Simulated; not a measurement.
**Where Se_F puts its levels in the gap of MgF2 (P4_2/mnm)**

Aim: at which Fermi levels does Se_F in MgF2 (P4_2/mnm) change its charge? The model is a cell of 72 host atoms with 1 F taken out and 1 Se put in.

Calculated with an electronic-structure code; place-levels on PBEsol runs: charge-transition levels and formation energies with image-charge correction and potential alignment at the atomic sites; PAW set soft_1.

### Step 1. Starting point

The cell holds 72 atoms: 24 Mg, 47 F and 1 Se. Cell: a = 9.279 Å, b = 9.279 Å, c = 9.191 Å, α = 90.0°, β = 90.0°, γ = 90.0°. It derives from MgF2 (space group P4_2/mnm). Nearest the centre at fractional (0.402, 0.598, 0.500): Se28 at 0.00 Å, Mg25 at 1.99 Å, Mg62 at 2.00 Å, Mg68 at 2.00 Å, F48 at 2.58 Å, F29 at 2.82 Å, F15 at 2.82 Å, F35 at 2.82 Å.

As a file:

```xyz
72
Lattice="9.2787 0.0000 0.0000 0.0000 9.2787 0.0000 0.0000 0.0000 9.1909" Properties=species:S:1:pos:R:3 pbc="T T T"
Mg    2.3197    2.3197    1.5318
Mg    0.0000    0.0000    0.0000
F     3.2315    3.2315    0.0000
F     3.7276    0.9118    1.5318
F     1.4079    1.4079    0.0000
F     0.9118    3.7276    1.5318
Mg    2.3197    2.3197    4.5955
Mg    0.0000    0.0000    3.0636
F     3.2315    3.2315    3.0636
F     3.7276    0.9118    4.5955
F     1.4079    1.4079    3.0636
F     0.9118    3.7276    4.5955
Mg    2.3197    2.3197    7.6591
Mg    0.0000    0.0000    6.1273
F     3.2315    3.2315    6.1273
F     3.7276    0.9118    7.6591
F     1.4079    1.4079    6.1273
F     0.9118    3.7276    7.6591
Mg    2.3197    6.9591    1.5318
Mg    0.0000    4.6394    0.0000
F     3.2315    7.8709    0.0000
F     3.7276    5.5512    1.5318
F     1.4079    6.0472    0.0000
F     0.9118    8.3669    1.5318
Mg    2.3197    6.9591    4.5955
Mg    0.0000    4.6394    3.0636
F     3.2315    7.8709    3.0636
Se    3.7276    5.5512    4.5955
F     1.4079    6.0472    3.0636
F     0.9118    8.3669    4.5955
Mg    2.3197    6.9591    7.6591
Mg    0.0000    4.6394    6.1273
F     3.2315    7.8709    6.1273
F     3.7276    5.5512    7.6591
F     1.4079    6.0472    6.1273
F     0.9118    8.3669    7.6591
Mg    6.9591    2.3197    1.5318
Mg    4.6394    0.0000    0.0000
F     7.8709    3.2315    0.0000
F     8.3669    0.9118    1.5318
F     6.0472    1.4079    0.0000
F     5.5512    3.7276    1.5318
Mg    6.9591    2.3197    4.5955
Mg    4.6394    0.0000    3.0636
F     7.8709    3.2315    3.0636
F     8.3669    0.9118    4.5955
F     6.0472    1.4079    3.0636
F     5.5512    3.7276    4.5955
Mg    6.9591    2.3197    7.6591
Mg    4.6394    0.0000    6.1273
F     7.8709    3.2315    6.1273
F     8.3669    0.9118    7.6591
F     6.0472    1.4079    6.1273
F     5.5512    3.7276    7.6591
Mg    6.9591    6.9591    1.5318
Mg    4.6394    4.6394    0.0000
F     7.8709    7.8709    0.0000
F     8.3669    5.5512    1.5318
F     6.0472    6.0472    0.0000
F     5.5512    8.3669    1.5318
Mg    6.9591    6.9591    4.5955
Mg    4.6394    4.6394    3.0636
F     7.8709    7.8709    3.0636
F     8.3669    5.5512    4.5955
F     6.0472    6.0472    3.0636
F     5.5512    8.3669    4.5955
Mg    6.9591    6.9591    7.6591
Mg    4.6394    4.6394    6.1273
F     7.8709    7.8709    6.1273
F     8.3669    5.5512    7.6591
F     6.0472    6.0472    6.1273
F     5.5512    8.3669    7.6591
```

Known beforehand: the electronic dielectric constant, (2.03, 2.03, 2.06), and the static one, (5.73, 5.73, 4.84), from a response run on this crystal (DFPT, PBEsol) at that run's own cell.

The cell's shortest repeat is 9.2 Å.

### Step 2. Charge states

A transition level is the Fermi level at which two charge states cost the same, so each charge needs its own total energy, at its own relaxed structure.

Random displacements of about 0.05 Å break the site symmetry at the start, so that the relaxation can reach a distorted minimum if there is one. Forces are taken at one point at (¼, ¼, ¼). The cell holds 1 electron more than the neutral one, with a uniform background that keeps it neutral on the whole.

The sampling was tested on the host first: at the k-points planned (1x1x1 shifted 0.25 0.25 0.25) its energy lies 0.000 eV an atom from the dense-mesh value, under the bound of 0.02 eV set for this test; that bounds the host's error, not the defect's.

One state's input; the others differ in charge, spin, start and seed, and in occupations where the table says so.

File qm1.relax/input.yaml:

```yaml
crystal:
  lattice:
    - [4.63936861, 0.0, 0.0]
    - [0.0, 4.63936861, 0.0]
    - [0.0, 0.0, 3.06364118]
  atoms:
    - { symbol: Mg, position: [0.5, 0.5, 0.5] }
    - { symbol: Mg, position: [0.0, 0.0, 0.0] }
    - { symbol: F, position: [0.69653738, 0.69653738, 0.0] }
    - { symbol: F, position: [0.80346262, 0.19653738, 0.5] }
    - { symbol: F, position: [0.30346262, 0.30346262, 0.0] }
    - { symbol: F, position: [0.19653738, 0.80346262, 0.5] }
  supercell: [2, 2, 3]
  defects: [{ substitution: { at: 27, symbol: Se } }]
total_charge: -1
basis:
  ecutwfc: 420
  xc_grid: 2
hamiltonian:
  xc: pbesol
  pseudopotentials: { kind: paw, paw: { folder: soft_1 }, xc_functional: pbe }
kpoints:
  mp_grid: { grid: [1, 1, 1], shift: [0.25, 0.25, 0.25] }
scf:
  occupations: { method: fixed }
  max_iter: 60
output:
  forces: true
  charged_corrections: { epsilon: [2.03, 2.03, 2.06], static_epsilon: [5.73, 5.73, 4.84] }
relax:
  f_tol: 0.02
  max_steps: 80
  random_displacement: { amplitude: 0.05, seed: 7165 }
checkpoint:
  write: "../qm1.relax.run"
  compress: false
  write_wavefunctions: true
  write_every: 100000
```

On the command line:

```console
$ dft run input.yaml --threads 4 --pin off --max-ram 15073MiB --backend cpu --events-out ev --progress --plain --runs-dir out
```

Defect states can disperse in a cell of this size, so the energy is taken again at a 2×2×2 shifted mesh, on the relaxed structure.

The run of this state that the levels use, under PBEsol:

File qm1.point/input.yaml:

```yaml
crystal:
  checkpoint: "../qm1.relax.run"
  host: checkpoint
total_charge: -1
basis:
  ecutwfc: 420
  xc_grid: 2
hamiltonian:
  xc: pbesol
  pseudopotentials: { kind: paw, paw: { folder: soft_1 }, xc_functional: pbe }
kpoints:
  mp_grid: { grid: [2, 2, 2], shift: [0.5, 0.5, 0.5] }
scf:
  occupations: { method: fermi_dirac, width: 0.01 }
  max_iter: 60
output:
  forces: true
  eigenvalues: true
  charged_corrections:
    epsilon: [2.03, 2.03, 2.06]
    static_epsilon: [5.73, 5.73, 4.84]
    defect_position: [0.401731, 0.598269, 0.5]
  eigenstates: { localisation: true }
  populations: true
  band_densities: [{ bands: [v1, v1] }, { bands: [c1, c1] }]
  write_density: true
  write_potential: true
  volumetric_format: npy
checkpoint:
  read: "../qm1.relax.run"
  write: "../qm1.point.run"
  compress: false
  write_wavefunctions: false
  write_every: 100000
```

Relaxations under PBEsol at one point at (¼, ¼, ¼); times on 4 threads of Arm Neoverse V1, shared host:

| charge | moment (μB) | occupations | outcome | steps | largest displacement against the far atoms (Å) | time |
| --- | --- | --- | --- | --- | --- | --- |
| −1 | 0 | fixed | converged | 9 | 0.80 | 2 min |
| 0 | 1 | fixed | converged | 6 | 0.46 | 3.3 min |
| +1 | 0 | fixed | not converged | 3 | - | 2.1 min |
| +1 | 0 | fermi-dirac | converged | 20 | 0.71 | 5.4 min |
| +1 | 2 | fixed | converged | 12 | 0.50 | 7.1 min |

Single points under PBEsol at a 2×2×2 shifted mesh; times on 4 threads of Arm Neoverse V1, shared host:

```csv
charge,moment (μB),occupations,outcome,time
−1,0,fermi-dirac,converged,87 s
0,1,fermi-dirac,converged,3.4 min
+1,0,fermi-dirac,converged,82 s
+1,2,fermi-dirac,converged,3.3 min
```

Distances (Å) from Se28 to the nearest atoms after relaxation with PBEsol:

```csv
charge,moment (μB),1.,2.,3.,4.,5.,6.
−1,0,Mg 2.34,Mg 2.41,Mg 2.41,Mg 2.69,F 2.84,F 2.84
0,1,Mg 2.32,Mg 2.39,Mg 2.39,F 2.85,F 2.94,F 2.94
+1,0,F 1.98,Mg 2.38,Mg 2.43,Mg 2.45,F 2.60,F 2.81
+1,2,Mg 2.36,Mg 2.53,Mg 2.53,F 2.76,F 2.77,F 2.77
```

### Step 3. Placing the levels, PBEsol

A charged cell interacts with its images and the background, and its potential has another zero than the host's. place-levels removes the first by a point-charge model, screened by the static dielectric constant since the ions have relaxed around the charge, and the second by comparing potentials at atoms far from the defect.

The host is a run of the defect-free crystal in the same cutoffs, grids and k-points, so that basis and sampling errors cancel in part in the differences. Its band edges come from a run of the primitive cell that searches the zone for them. The host is run in a cell of 18 atoms on a matching mesh. Chemical potentials are energies per atom of F (F2 molecule) and Se (trigonal (grey) selenium), run with the same functional and cutoff.

File levels.point.yaml:

```yaml
host:
  run: host.point.run
  levels_from: { run: edges.point.run }
states: [qm1.point.run, q0_M1.point.run, qp1.point.run, qp1_M2.point.run]
geometry_from:
  qm1.point.run: qm1.relax.run
  q0_M1.point.run: q0_M1.relax.run
  qp1.point.run: qp1.relax_smeared.run
  qp1_M2.point.run: qp1_M2.relax.run
  host.point.run: host.relax.run
chemical_potentials:
  F:
    energy: -797.650638
    dataset: "<sha256 of the dataset>"
  Se:
    energy: -5424.216155
    dataset: "<sha256 of the dataset>"
epsilon: [2.03, 2.03, 2.06]
static_epsilon: [5.73, 5.73, 4.84]
vertical:
  - { from: qm1.point.run, to: qm1.point_neutral.run }
  - { from: qp1.point.run, to: qp1.point_neutral.run }
  - { from: qp1_M2.point.run, to: qp1_M2.point_neutral.run }
```

On the command line:

```console
$ dft place-levels levels.point.yaml -- --threads 4 --pin off --max-ram 15073MiB
```

Numbers of over 12 decimals in the logs are rounded to 6 here.

Log:

```text
[... repeated set-up lines and file paths are left out, and long positions are rounded to six places ...]
(+1/0) 2.158 eV above the valence edge, 4.729 eV under the conduction edge
(0/-1) 3.970 eV above the valence edge, 2.917 eV under the conduction edge
formation energy of charge +1: +5.767 eV with the Fermi level at the valence edge
formation energy of charge 0: +7.925 eV with the Fermi level at the valence edge
formation energy of charge -1: +11.895 eV with the Fermi level at the valence edge
vertical -1 to 0: no energy, since no alignment is typed
  the change from vertical[0].from (qm1.point.run) to vertical[0].to (qm1.point_neutral.run): by its potential at epsilon [2.03, 2.03, 2.06] it stands at 0.338 0.548 0.500, with an rms radius of about 1.8 Å (0.8 0.9 1.3 Å across the planes of the cell's [...]
vertical +1 to 0: no energy, since no alignment is typed
  the change from vertical[1].from (qp1.point.run) to vertical[1].to (qp1.point_neutral.run): by its potential at epsilon [2.03, 2.03, 2.06] it stands at 0.370 0.566 0.489, with an rms radius of about 2.0 Å (0.7 1.5 1.1 Å across the planes of the cell's [...]
vertical +1 to 0: no energy, since no alignment is typed
  the change from vertical[2].from (qp1_M2.point.run) to vertical[2].to (qp1_M2.point_neutral.run): by its potential at epsilon [2.03, 2.03, 2.06] it stands at 0.370 0.585 0.500, with an rms radius of about 1.8 Å (0.8 0.9 1.3 Å across the planes of the cell's [...]
  edges by pbesol of host.levels_from (edges.point.run), its mesh sampled to repeats of 27.57 Å (the valence edge +0.099 eV and the conduction edge -0.585 eV from those of the host's own run), gap 6.887 eV; the host is sampled to repeats of 26.12 Å
  the defect's cells are sampled to repeats of 26.12 Å, like sampling
  charge +1: -89053.7757 eV with its correction of +0.658 eV, at epsilon [5.73, 5.73, 4.84], aligned at sites: +0.2507 eV, mean over 39 atomic sites at or beyond 4.60 Å from the defect at [0.4017, 0.5983, 0.5000], with +0.000000 for the charge's moments and [...]
  charge 0: +0.000 eV for its dipole among its images, +0.000 omitted
  charge -1: -89043.2375 eV with its correction of +0.067 eV, at epsilon [5.73, 5.73, 4.84], aligned at sites: +0.3397 eV, mean over 39 atomic sites at or beyond 4.60 Å from the defect at [0.4017, 0.5983, 0.5000], with +0.000000 for the charge's moments and [...]
  charge +1: states[2] (qp1.point.run) stands 0.010 eV higher, with a moment of 0.00 μB against 2.00
  of states[3] (qp1_M2.point.run): its displacements don't fall off away from the defect: farther atoms stand 0.078 Å off the host's places. [...]
  of states[1] (q0_M1.point.run): its displacements don't fall off away from the defect: farther atoms stand 0.067 Å off the host's places. [...]
  of states[0] (qm1.point.run): its alignment with the host at atomic sites is doubtful: the mean over the far sites moves by +0.0517 eV from their farther parts to their nearer, more than 0.05 eV. [...]
  of states[2] (qp1.point.run): the far atoms show a dipole or second moment of the defect's charge, for which the correction takes or leaves out 0.054 eV: further moments aren't read, and the relaxed atoms' own pattern can pass for one, so compare a larger [...]
  of vertical[0].from (qm1.point.run): its displacements don't fall off away from the defect: farther atoms stand 0.078 Å off the host's places. [...]
  vertical[0].to (qm1.point_neutral.run): levels filled in part (TS 0.003 eV): its energy is of no whole electron's
  of vertical[0].to (qm1.point_neutral.run): its displacements don't fall off away from the defect: farther atoms stand 0.078 Å off the host's places. [...]
  of vertical[1].from (qp1.point.run): its displacements don't fall off away from the defect: farther atoms stand 0.079 Å off the host's places. [...]
  of vertical[1].to (qp1.point_neutral.run): its displacements don't fall off away from the defect: farther atoms stand 0.079 Å off the host's places. [...]
  of vertical[2].from (qp1_M2.point.run): its displacements don't fall off away from the defect: farther atoms stand 0.078 Å off the host's places. [...]
  of vertical[2].to (qp1_M2.point_neutral.run): its displacements don't fall off away from the defect: farther atoms stand 0.078 Å off the host's places. [...]
```

Run time: 0.49 s. Hardware: 4 threads of Arm Neoverse V1, shared host.

Levels between the charges placed, in eV above the valence top:

```
        gap (eV)  (+1/0)  (0/−1)
PBEsol      6.89    2.16    3.97
```

Corrections by state:

```csv
charge,moment (μB),image terms and alignment (eV),band filling (eV),ε used,"over the lowest of its charge, as the program ranks them, band filling apart (eV)"
+1,2.0,0.658,-,"principal values (4.84, 5.73, 5.73)",0.000
0,1.0,0.000,-,-,0.000
−1,0.0,0.067,-,"principal values (4.84, 5.73, 5.73)",0.000
+1,0.0,0.614,-,"principal values (4.84, 5.73, 5.73)",0.010
```

The charged structures listed were also run neutral, and place-levels reads from each pair, by the potential or the spins, how wide the charge is by which they differ; that can be the carrier of either run.

```
charge  rms radius (Å)  spread where it is widest against the cell (Å)  wide from (Å)  reading
    +1             1.8                                            1.34           1.59   narrow
    −1             1.8                                            1.32           1.59   narrow
```

The neutral runs of these pairs need not share the spin of the lowest neutral state, and very wide values only mean spread over the cell.

From the program's caveats on the states, each cut to its opening words:

- charge +1 (2 μB), −1: its displacements don't fall off away from the defect: farther atoms stand 0.078 Å off the host's places
- charge +1 (2 μB), 0 (1 μB): flagged: stability check not made
- charge 0 (1 μB): its displacements don't fall off away from the defect: farther atoms stand 0.067 Å off the host's places
- charge −1: its alignment with the host at atomic sites is doubtful: the mean over the far sites moves by +0.0517 eV from their farther parts to their nearer, more than [...]
- charge +1: the far atoms show a dipole or second moment of the defect's charge, for which the correction takes or leaves out 0.054 eV: further moments aren't read, and [...]
- charge +1: its displacements don't fall off away from the defect: farther atoms stand 0.079 Å off the host's places

The host's formation energy from the elements is -3.531 eV per atom; it sets how far the chemical potentials can move.

Limit set by the element alone; other compounds of these elements are not counted. Chemical potentials from the elements' reference states: F 0.00 eV, Mg -10.59 eV, Se 0.00 eV. Formation energy by charge state (F-rich; gap 6.89 eV):

| charge | at valence top (eV) | at conduction bottom (eV) | correction included (eV) |
| --- | --- | --- | --- |
| +1 | 5.77 | 12.65 | 0.66 |
| 0 | 7.92 | 7.92 | 0.00 |
| −1 | 11.89 | 5.01 | 0.07 |

(Fermi level (eV), lowest formation energy (eV)): (0.00, 5.77), (0.63, 6.39), (1.25, 7.02), (1.88, 7.64), (2.50, 7.92), (3.13, 7.92), (3.76, 7.92), (4.38, 7.51), (5.01, 6.88), (5.64, 6.26), (6.26, 5.63), (6.89, 5.01)

Limit set by the element alone; other compounds of these elements are not counted. Chemical potentials from the elements' reference states: Mg 0.00 eV, F -5.30 eV, Se 0.00 eV. Formation energies (Mg-rich), with the Fermi level at the valence top and at the conduction bottom (gap 6.89 eV):

| charge | at valence top (eV) | at conduction bottom (eV) | correction included (eV) |
| --- | --- | --- | --- |
| +1 | 0.47 | 7.36 | 0.66 |
| 0 | 2.63 | 2.63 | 0.00 |
| −1 | 6.60 | -0.29 | 0.07 |

```json
{"Fermi level (eV)": "0.00", "lowest formation energy (eV)": "0.47"}
{"Fermi level (eV)": "0.63", "lowest formation energy (eV)": "1.10"}
{"Fermi level (eV)": "1.25", "lowest formation energy (eV)": "1.72"}
{"Fermi level (eV)": "1.88", "lowest formation energy (eV)": "2.35"}
{"Fermi level (eV)": "2.50", "lowest formation energy (eV)": "2.63"}
{"Fermi level (eV)": "3.13", "lowest formation energy (eV)": "2.63"}
{"Fermi level (eV)": "3.76", "lowest formation energy (eV)": "2.63"}
{"Fermi level (eV)": "4.38", "lowest formation energy (eV)": "2.21"}
{"Fermi level (eV)": "5.01", "lowest formation energy (eV)": "1.59"}
{"Fermi level (eV)": "5.64", "lowest formation energy (eV)": "0.96"}
{"Fermi level (eV)": "6.26", "lowest formation energy (eV)": "0.34"}
{"Fermi level (eV)": "6.89", "lowest formation energy (eV)": "-0.29"}
```

### Step 4. Results

```yaml
gap_of_the_host: 6.89 eV (PBEsol)
level_plus_1_over_0: 2.16 eV above the valence top
level_0_minus_1: 3.97 eV above the valence top
lowest_of_the_charges_placed_just_above_the_valence_top_0p02_ev: +1
lowest_of_the_charges_placed_just_below_the_conduction_bottom_0p02_ev: −1
lowest_formation_energy_at_mid_gap_of_the_charges_run_f_rich: 7.92 eV
lowest_formation_energy_at_mid_gap_of_the_charges_run_mg_rich: 2.63 eV
```

What this shows: Of the charges placed (−1, 0 and +1), the lowest changes at 2.16 eV (+1/0) and 3.97 eV (0/−1) above the valence top, in a gap of 6.89 eV. Charges above +1 and below −1 were not placed, so these runs say nothing of levels that involve them. States placed: +1 at 2 μB and 0 μB; 0 at 1 μB; −1 at 0 μB. Other spin states or structures, where not listed, weren't placed. At charge −1 the atom put in ends up to 0.8 Å from its starting place, so the name tells the start alone and the levels can join different sites. Se is taken at its element; compounds, which aren't counted here, bound the chemical potentials and would shift these formation energies. The program doubts the alignment of potentials for at least one state, a sign that the cell is small. Limits: PBEsol makes the gap too small and tends to spread out bound carriers; where a gas molecule sets a chemical potential or the host's formation energy, its binding is uncorrected.

[Logs are printed without paths, hosts, clocks, repeated set-up lines and the standing remarks that a program may print on its own settings, such as how far it seeks lower states.]

[Hosts, paths, dates, database ids (printed as entryN), source tags and the programs' standing remarks are cut or masked in the printed files.]

[Where a table of states has a column of steps, it counts the stored structures, which are thinned; the runs took as many ionic steps or more.]

[A defect's name tells the site on which it was built; relaxed atoms can leave that site.]

[For some hosts the program warned that the k-mesh of the response run may be too coarse for force constants and the static dielectric constant; such warnings are not shown here.]
